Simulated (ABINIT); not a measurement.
# RbBr (Pm-3m): G0W0 in ABINIT against the plane-wave cutoff, part 2 of 2

How does the gap of RbBr (Pm-3m) converge in the plane-wave cutoff?

ABINIT 10.8.3; LDA and many-body steps on it, plane waves. Known limits of the many-body steps: not at the basis limit; no spin-orbit coupling; coarse k mesh.

So far. Step 5 (Empty states on the mesh, 4×4×4 mesh, 40 bands): On this mesh the gap is 3.674 eV. Step 6 (Screening, 4×4×4 mesh, 36 bands, screening to 106.1 eV): Local fields lower ε∞ by 16 %. On a Γ-centred mesh this coarse the value itself is usually too large, while a short band sum pulls it down.

### Step 8. Screening, 4×4×4 mesh, 36 bands, screening to 106.1 eV

This step: RPA screening on LDA, plane waves, norm-conserving pseudopotentials.

File run.abi:

```
acell 3*1.0 Angstrom
rprim 
  4.126077300000 0.000000000000 0.000000000000
  0.000000000000 4.126077300000 0.000000000000
  0.000000000000 0.000000000000 4.126077300000
ntypat 2
znucl 37 35
natom 2
typat 1 2
xred 
  0.000000000000 0.000000000000 0.000000000000
  0.500000000000 0.500000000000 0.500000000000
pp_dirpath "pseudos"
pseudos "Rb.upf, Br.upf"
ecut 14
ngkpt 4 4 4
nshiftk 1
shiftk 0 0 0
kptopt 1
chksymbreak 0
istwfk *1
occopt 1
irdwfk 1
optdriver 3
nband 36
ecuteps 3.9
inclvkb 2
awtr 1
symchi 1
indata_prefix "in"
outdata_prefix "out"
tmpdata_prefix "tmp"
```

Run with:

```sh
$ OMP_NUM_THREADS=1 mpirun -n 4 abinit run.abi > log
```

Numbers of over 12 decimals in the logs are rounded to 6 here.

Log:

```text
.Version 10.8.3 of ABINIT. v10.8.2 released Aug 2026.

 Symmetries : space group Pm -3 m (#221); Bravais cP (primitive cubic)
[... echo of the input left out ...]
== DATASET  1 ==================================================================
-   mpi_nproc: 4, omp_nthreads: 1 (-1 if OMP is not activated)

--- !DatasetInfo
iteration_state: {dtset: 1, }
dimensions: {natom: 2, nkpt: 10, mband: 36, nsppol: 1, nspinor: 1, nspden: 1, mpw: 1213, }
cutoff_energies: {ecut:  14.0, pawecutdg:  -1.0, }
electrons: {nelect:   1.60000000E+01, charge:   0.00000000E+00, occopt:   1.00000000E+00, tsmear:   1.00000000E-02, }

 SCREENING: Calculation of the susceptibility and dielectric matrices

 Based on a program developped by R.W. Godby, V. Olevano, G. Onida, and L. Reining.
 Incorporated in ABINIT by V. Olevano, G.-M. Rignanese, and M. Torrent.
.Using double precision arithmetic ; gwpc =  8

[... cell and pseudopotentials left out ...]
--------------------------------------------------------------------------------

 ==== K-mesh for the wavefunctions ====
 Number of points in the irreducible wedge :    10
[... list of points left out ...]
 Together with 48 symmetry operations and time-reversal symmetry
 yields    64 points in the full Brillouin Zone.

 ==== Q-mesh for the screening function ====
 Number of points in the irreducible wedge :    10
[... list of points left out ...]
 Together with 48 symmetry operations and time-reversal symmetry
 yields    64 points in the full Brillouin Zone.

 setmesh: FFT mesh size selected  =    24x   24x   24
          total number of points  =        13824

 vcoul_init : cutoff-mode = AUXILIARY_FUNCTION
 q-points for optical limit:   1
     1)      0.000010    0.000020    0.000030

- screening: taking advantage of time-reversal symmetry
- Maximum band index for partially occupied states nbvw = 8
- Remaining bands to be divided among processors   nbcw = 28
- Number of bands treated by each node ~7

 Number of electrons calculated from density =   16.0000; Expected =   16.0000
 average of density, n =  0.033753
 r_s =    1.9196
 omega_plasma =   17.7219 [eV]

 calculating chi0 at frequencies [eV] :
  1    0.000000E+00    0.000000E+00
  2    0.000000E+00    1.772194E+01

--------------------------------------------------------------------------------
  q-point number  1        q = ( 0.000000, 0.000000, 0.000000) [r.l.u.]
--------------------------------------------------------------------------------
[... chi0 elements left out ...]
 For q-point:  0.000010 0.000020 0.000030
  dielectric constant =   2.8632
  dielectric constant without local fields =   3.3953

  Average fulfillment of the sum rule on Im[epsilon] for q-point    1 :     54.05  [%]
[... wings left out ...]
  q-point number  2        q = ( 0.250000, 0.000000, 0.000000) [r.l.u.]
--------------------------------------------------------------------------------
[... chi0 elements left out ...]
  Average fulfillment of the sum rule on Im[epsilon] for q-point    2 :     80.57  [%]

 [... 8 further q-points ...]
```

Elapsed: 5.8 s, on 4 MPI ranks of Arm Neoverse V2, shared host; peak memory 0.41 GiB.

This step gave:

| Property | Result |
| --- | --- |
| ε∞ with local fields, on this mesh, along the program's q direction | 2.863 |
| the same without local fields | 3.395 |
| plasma frequency | 17.72 eV |
| plane waves in the screening matrix | 179 |

### Step 9. 14 Ha

The self-energy is evaluated for the states that the input lists, and the levels follow from it, in one-shot runs by the linearised quasiparticle equation.

This step: G0W0 on LDA, plane waves, norm-conserving pseudopotentials.

Changes to run.abi since step 8:

```diff
@@ -23,8 +23,17 @@
 irdwfk 1
-optdriver 3
+optdriver 4
 nband 36
+gwcalctyp 0
+ecutsigx 14
+symsigma 1
+nkptgw 2
+kptgw 
+  0.5000000000 0.5000000000 0.0000000000
+  0.0000000000 0.0000000000 0.0000000000
+bdgw 
+  6 10
+  6 11
 ecuteps 3.9
-inclvkb 2
-awtr 1
-symchi 1
+irdscr 1
+ppmodel 1
 indata_prefix "in"
```

Log:

```text
.Version 10.8.3 of ABINIT. v10.8.2 released Aug 2026.

 Symmetries : space group Pm -3 m (#221); Bravais cP (primitive cubic)
[... echo of the input left out ...]
== DATASET  1 ==================================================================
-   mpi_nproc: 4, omp_nthreads: 1 (-1 if OMP is not activated)

--- !DatasetInfo
iteration_state: {dtset: 1, }
dimensions: {natom: 2, nkpt: 10, mband: 36, nsppol: 1, nspinor: 1, nspden: 1, mpw: 1213, }
cutoff_energies: {ecut:  14.0, pawecutdg:  -1.0, }
electrons: {nelect:   1.60000000E+01, charge:   0.00000000E+00, occopt:   1.00000000E+00, tsmear:   1.00000000E-02, }

 SIGMA: Calculation of the GW corrections

 Based on a program developped by R.W. Godby, V. Olevano, G. Onida, and L. Reining.
 Incorporated in ABINIT by V. Olevano, G.-M. Rignanese, and M. Torrent.
.Using double precision arithmetic ; gwpc =  8

[... cell and pseudopotentials left out ...]
--------------------------------------------------------------------------------

 ==== K-mesh for the wavefunctions ====
 Number of points in the irreducible wedge :    10
[... list of points left out ...]
 Together with 48 symmetry operations and time-reversal symmetry
 yields    64 points in the full Brillouin Zone.

 ==== Q-mesh for screening function ====
 Number of points in the irreducible wedge :    10
[... list of points left out ...]
 Together with 48 symmetry operations and time-reversal symmetry
 yields    64 points in the full Brillouin Zone.

 vcoul_init : cutoff-mode = AUXILIARY_FUNCTION
 q-points for optical limit:   1
     1)      0.000010    0.000020    0.000030
 setmesh: FFT mesh size selected  =    27x   27x   27
          total number of points  =        19683

 Number of electrons calculated from density =   16.0000; Expected =   16.0000
[...]
number of omega for Sigma on real axis              0
 max omega for Sigma on real axis  [eV]           0.00
 zcut for avoiding poles [eV]                     0.10

 EPSILON^-1 parameters (SCR file):
 dimension of the eps^-1 matrix on file            179
 dimension of the eps^-1 matrix used               179
 number of plane-waves for wavefunctions          1213
 number of bands                                    36
 number of q-points in IBZ                          10
 number of frequencies                               2
 number of real frequencies                          1
 number of imag frequencies                          1

 matrix elements of self-energy operator (all in [eV])

 Perturbative Calculation

--- !SelfEnergy_ee
iteration_state: {dtset: 1, }
kpoint     : [   0.500,    0.500,    0.000, ]
spin       : 1
KS_gap     :    4.999
QP_gap     :    7.547
Delta_QP_KS:    2.548
data: !SigmaeeData |
     Band     E0 <VxcDFT>   SigX SigC(E0)      Z dSigC/dE  Sig(E)    E-E0       E
        6  -1.133 -12.010 -16.103   2.585   0.807  -0.239 -13.226  -1.217  -2.349
        7  -1.133 -12.010 -16.103   2.585   0.807  -0.239 -13.226  -1.217  -2.349
        8  -0.056 -12.749 -16.549   2.512   0.812  -0.232 -13.794  -1.045  -1.101
[...]
--- !SelfEnergy_ee
iteration_state: {dtset: 1, }
kpoint     : [   0.000,    0.000,    0.000, ]
spin       : 1
KS_gap     :    3.839
QP_gap     :    6.269
Delta_QP_KS:    2.430
data: !SigmaeeData |
     Band     E0 <VxcDFT>   SigX SigC(E0)      Z dSigC/dE  Sig(E)    E-E0       E
[...]
10   5.258  -7.805  -3.310  -2.665   0.860  -0.163  -6.232   1.573   6.831
       11   5.258  -7.805  -3.310  -2.665   0.860  -0.163  -6.232   1.573   6.831

== END DATASET(S) ==============================================================
================================================================================

 -outvars: echo values of variables after computation  --------
           etotal      0.0000000000E+00
            nband          36
             nkpt          10
          spgroup         221
 [... the other variables as echoed above ...]

 Calculation completed.
```

The job ended after 3.8 s (4 MPI ranks; peak memory 0.44 GiB).

This step gave:

```
G0W0 gap on the points computed              : 6.087 eV
starting gap on the mesh                     : 3.680 eV
k of the valence top                         : 0.5, 0.5, 0
k of the conduction bottom                   : 0, 0, 0
Z at the valence top                         : 0.812
Z at the conduction bottom                   : 0.859
least direct G0W0 gap on the computed points : 6.27 eV
```

The gap on the mesh goes from 3.68 eV to 6.09 eV, a correction of +2.41 eV.

### Step 10. Screening, 4×4×4 mesh, 36 bands, screening to 106.1 eV

This step: RPA screening on LDA, plane waves, norm-conserving pseudopotentials.

Changes to run.abi since step 9:

```diff
@@ -14,3 +14,3 @@
 pseudos "Rb.upf, Br.upf"
-ecut 14
+ecut 18
 ngkpt 4 4 4
@@ -23,17 +23,8 @@
 irdwfk 1
-optdriver 4
+optdriver 3
 nband 36
-gwcalctyp 0
-ecutsigx 14
-symsigma 1
-nkptgw 2
-kptgw 
-  0.5000000000 0.5000000000 0.0000000000
-  0.0000000000 0.0000000000 0.0000000000
-bdgw 
-  6 10
-  6 11
 ecuteps 3.9
-irdscr 1
-ppmodel 1
+inclvkb 2
+awtr 1
+symchi 1
 indata_prefix "in"
```

Log:

```text
.Version 10.8.3 of ABINIT. v10.8.2 released Aug 2026.

 Symmetries : space group Pm -3 m (#221); Bravais cP (primitive cubic)
[... echo of the input left out ...]
== DATASET  1 ==================================================================
-   mpi_nproc: 4, omp_nthreads: 1 (-1 if OMP is not activated)

--- !DatasetInfo
iteration_state: {dtset: 1, }
dimensions: {natom: 2, nkpt: 10, mband: 36, nsppol: 1, nspinor: 1, nspden: 1, mpw: 1750, }
cutoff_energies: {ecut:  18.0, pawecutdg:  -1.0, }
[...]
--------------------------------------------------------------------------------
[... chi0 elements left out ...]
 For q-point:  0.000010 0.000020 0.000030
  dielectric constant =   2.8649
  dielectric constant without local fields =   3.3957

  Average fulfillment of the sum rule on Im[epsilon] for q-point    1 :     54.02  [%]
[... wings left out ...]
  q-point number  2        q = ( 0.250000, 0.000000, 0.000000) [r.l.u.]
--------------------------------------------------------------------------------
[... chi0 elements left out ...]
  Average fulfillment of the sum rule on Im[epsilon] for q-point    2 :     80.51  [%]

 [... 8 further q-points ...]
```

Run time: 6 s. Hardware: 4 MPI ranks; peak memory 0.43 GiB.

Numbers from this step:

```
ε∞ with local fields, on this mesh, along the program's q direction : 2.865
the same without local fields                                       : 3.396
plasma frequency                                                    : 17.72 eV
plane waves in the screening matrix                                 : 179
```

### Step 11. 18 Ha

This step: G0W0 on LDA, plane waves, norm-conserving pseudopotentials.

Changes to run.abi since step 10:

```diff
@@ -23,8 +23,17 @@
 irdwfk 1
-optdriver 3
+optdriver 4
 nband 36
+gwcalctyp 0
+ecutsigx 18
+symsigma 1
+nkptgw 2
+kptgw 
+  0.5000000000 0.5000000000 0.0000000000
+  0.0000000000 0.0000000000 0.0000000000
+bdgw 
+  6 10
+  6 11
 ecuteps 3.9
-inclvkb 2
-awtr 1
-symchi 1
+irdscr 1
+ppmodel 1
 indata_prefix "in"
```

Log:

```text
.Version 10.8.3 of ABINIT. v10.8.2 released Aug 2026.

 Symmetries : space group Pm -3 m (#221); Bravais cP (primitive cubic)
[... echo of the input left out ...]
== DATASET  1 ==================================================================
-   mpi_nproc: 4, omp_nthreads: 1 (-1 if OMP is not activated)

--- !DatasetInfo
iteration_state: {dtset: 1, }
dimensions: {natom: 2, nkpt: 10, mband: 36, nsppol: 1, nspinor: 1, nspden: 1, mpw: 1750, }
cutoff_energies: {ecut:  18.0, pawecutdg:  -1.0, }
[...]
Band     E0 <VxcDFT>   SigX SigC(E0)      Z dSigC/dE  Sig(E)    E-E0       E
[...]
10   5.256  -7.801  -3.306  -2.666   0.860  -0.163  -6.229   1.572   6.828
       11   5.256  -7.801  -3.306  -2.666   0.860  -0.163  -6.229   1.572   6.828

== END DATASET(S) ==============================================================
================================================================================

 -outvars: echo values of variables after computation  --------
           etotal      0.0000000000E+00
            nband          36
             nkpt          10
          spgroup         221
 [... the other variables as echoed above ...]

 Calculation completed.
```

Elapsed: 3.9 s, on 4 MPI ranks; peak memory 0.45 GiB.

This step gave:

- G0W0 gap on the points computed: 6.076 eV
- starting gap on the mesh: 3.673 eV
- k of the valence top: 0.5, 0.5, 0
- k of the conduction bottom: 0, 0, 0
- least direct G0W0 gap on the computed points: 6.258 eV

Against the run before, the gap moves by −0.011 eV.

### Step 12. Screening, 4×4×4 mesh, 36 bands, screening to 106.1 eV

This step: RPA screening on LDA, plane waves, norm-conserving pseudopotentials.

Changes to run.abi since step 11:

```diff
@@ -14,3 +14,3 @@
 pseudos "Rb.upf, Br.upf"
-ecut 18
+ecut 22
 ngkpt 4 4 4
@@ -23,17 +23,8 @@
 irdwfk 1
-optdriver 4
+optdriver 3
 nband 36
-gwcalctyp 0
-ecutsigx 18
-symsigma 1
-nkptgw 2
-kptgw 
-  0.5000000000 0.5000000000 0.0000000000
-  0.0000000000 0.0000000000 0.0000000000
-bdgw 
-  6 10
-  6 11
 ecuteps 3.9
-irdscr 1
-ppmodel 1
+inclvkb 2
+awtr 1
+symchi 1
 indata_prefix "in"
```

Log:

```text
.Version 10.8.3 of ABINIT. v10.8.2 released Aug 2026.

 Symmetries : space group Pm -3 m (#221); Bravais cP (primitive cubic)
[... echo of the input left out ...]
== DATASET  1 ==================================================================
-   mpi_nproc: 4, omp_nthreads: 1 (-1 if OMP is not activated)

--- !DatasetInfo
iteration_state: {dtset: 1, }
dimensions: {natom: 2, nkpt: 10, mband: 36, nsppol: 1, nspinor: 1, nspden: 1, mpw: 2360, }
cutoff_energies: {ecut:  22.0, pawecutdg:  -1.0, }
[...]
--------------------------------------------------------------------------------
[... chi0 elements left out ...]
 For q-point:  0.000010 0.000020 0.000030
  dielectric constant =   2.8646
  dielectric constant without local fields =   3.3953

  Average fulfillment of the sum rule on Im[epsilon] for q-point    1 :     54.02  [%]
[... wings left out ...]
  q-point number  2        q = ( 0.250000, 0.000000, 0.000000) [r.l.u.]
--------------------------------------------------------------------------------
[... chi0 elements left out ...]
  Average fulfillment of the sum rule on Im[epsilon] for q-point    2 :     80.50  [%]

 [... 8 further q-points ...]
```

Wall time 6.1 s (4 MPI ranks); peak memory 0.45 GiB; 24 s of CPU time.

This step gave:

* ε∞ with local fields, on this mesh, along the program's q direction: 2.865
* the same without local fields: 3.395
* plasma frequency: 17.72 eV
* plane waves in the screening matrix: 179

### Step 13. 22 Ha

This step: G0W0 on LDA, plane waves, norm-conserving pseudopotentials.

Changes to run.abi since step 12:

```diff
@@ -23,8 +23,17 @@
 irdwfk 1
-optdriver 3
+optdriver 4
 nband 36
+gwcalctyp 0
+ecutsigx 22
+symsigma 1
+nkptgw 2
+kptgw 
+  0.5000000000 0.5000000000 0.0000000000
+  0.0000000000 0.0000000000 0.0000000000
+bdgw 
+  6 10
+  6 11
 ecuteps 3.9
-inclvkb 2
-awtr 1
-symchi 1
+irdscr 1
+ppmodel 1
 indata_prefix "in"
```

Log:

```text
.Version 10.8.3 of ABINIT. v10.8.2 released Aug 2026.

 Symmetries : space group Pm -3 m (#221); Bravais cP (primitive cubic)
[... echo of the input left out ...]
== DATASET  1 ==================================================================
-   mpi_nproc: 4, omp_nthreads: 1 (-1 if OMP is not activated)

--- !DatasetInfo
iteration_state: {dtset: 1, }
dimensions: {natom: 2, nkpt: 10, mband: 36, nsppol: 1, nspinor: 1, nspden: 1, mpw: 2360, }
cutoff_energies: {ecut:  22.0, pawecutdg:  -1.0, }
[...]
Band     E0 <VxcDFT>   SigX SigC(E0)      Z dSigC/dE  Sig(E)    E-E0       E
[...]
10   5.256  -7.800  -3.306  -2.666   0.860  -0.163  -6.228   1.572   6.828
       11   5.256  -7.800  -3.306  -2.666   0.860  -0.163  -6.228   1.572   6.828

== END DATASET(S) ==============================================================
================================================================================

 -outvars: echo values of variables after computation  --------
           etotal      0.0000000000E+00
            nband          36
             nkpt          10
          spgroup         221
 [... the other variables as echoed above ...]

 Calculation completed.
```

Run time: 4 s. Hardware: 4 MPI ranks; peak memory 0.53 GiB.

Numbers from this step:

- G0W0 gap on the points computed: 6.077 eV
- starting gap on the mesh: 3.674 eV
- k of the valence top: 0.5, 0.5, 0
- k of the conduction bottom: 0, 0, 0
- least direct G0W0 gap on the computed points: 6.258 eV

Against the run before, the gap moves by +0.001 eV.

### Step 14. Side by side

Times are wall times on 4 MPI ranks of Arm Neoverse V2, shared host, good to a factor of about two. A run's time includes the screening step that it read.

```
  run   mesh  bands  screening cutoff (eV)  DFT gap (eV)  gap on the mesh (eV)  direct (eV)  ε∞ used   time
11 Ha  4×4×4     36                  106.1         3.781                 6.199        6.373     2.85  7.6 s
14 Ha  4×4×4     36                  106.1         3.680                 6.087        6.270     2.86  9.7 s
18 Ha  4×4×4     36                  106.1         3.673                 6.076        6.258     2.86  9.8 s
22 Ha  4×4×4     36                  106.1         3.674                 6.077        6.258     2.86   10 s
```

### Step 15. Summary of results

* 11 Ha: 6.199 eV
* 14 Ha: 6.087 eV
* 18 Ha: 6.076 eV
* 22 Ha: 6.077 eV
* known limits: not at the basis limit; no spin-orbit coupling; coarse k mesh

In words: The setting moved: plane-wave cutoff. From 11 Ha to 22 Ha the gap moves by −0.12 eV. It holds to 0.03 eV from 14 Ha on. Bands and screening cutoff are coupled, so a series along one setting does not show full convergence. Bands and cutoff are finite, so the gap is not at the basis limit. The miss can reach some tenths of an eV and take either sign; the mesh is an error of its own. In the G0W0 runs levels were corrected at 2 k points alone, so a gap called «on the mesh» is the least over those, and an edge elsewhere would be missed. The 4×4×4 mesh is coarse for this cell, which bears on the long-range parts of exchange and screening. The many-body steps are scalar-relativistic: spin-orbit coupling is not in them.

[Paths, hosts, dates, memory and timing lines, banners, echoed tables and standing remarks are left out of the program output.]

[Logs are printed without paths, hosts, clocks, repeated set-up lines and the standing remarks that a program may print on its own settings, such as how far it seeks lower states.]

[Runs of the session that timed out or met a known fault of the program may be left out.]

[Hosts, paths, dates, database ids (printed as entryN), source tags and the programs' standing remarks are cut or masked in the printed files.]

[G0W0 gaps are taken among the corrected bands and points alone; a level outside them can change the order at an edge.]

[Where the unnamed code stands beside ABINIT at settings called matched, ABINIT's density can come from a denser mesh and the files from another edition; pairs whose starting gaps differed by over 0.03 eV were left out, so agreement reads better than it is.]
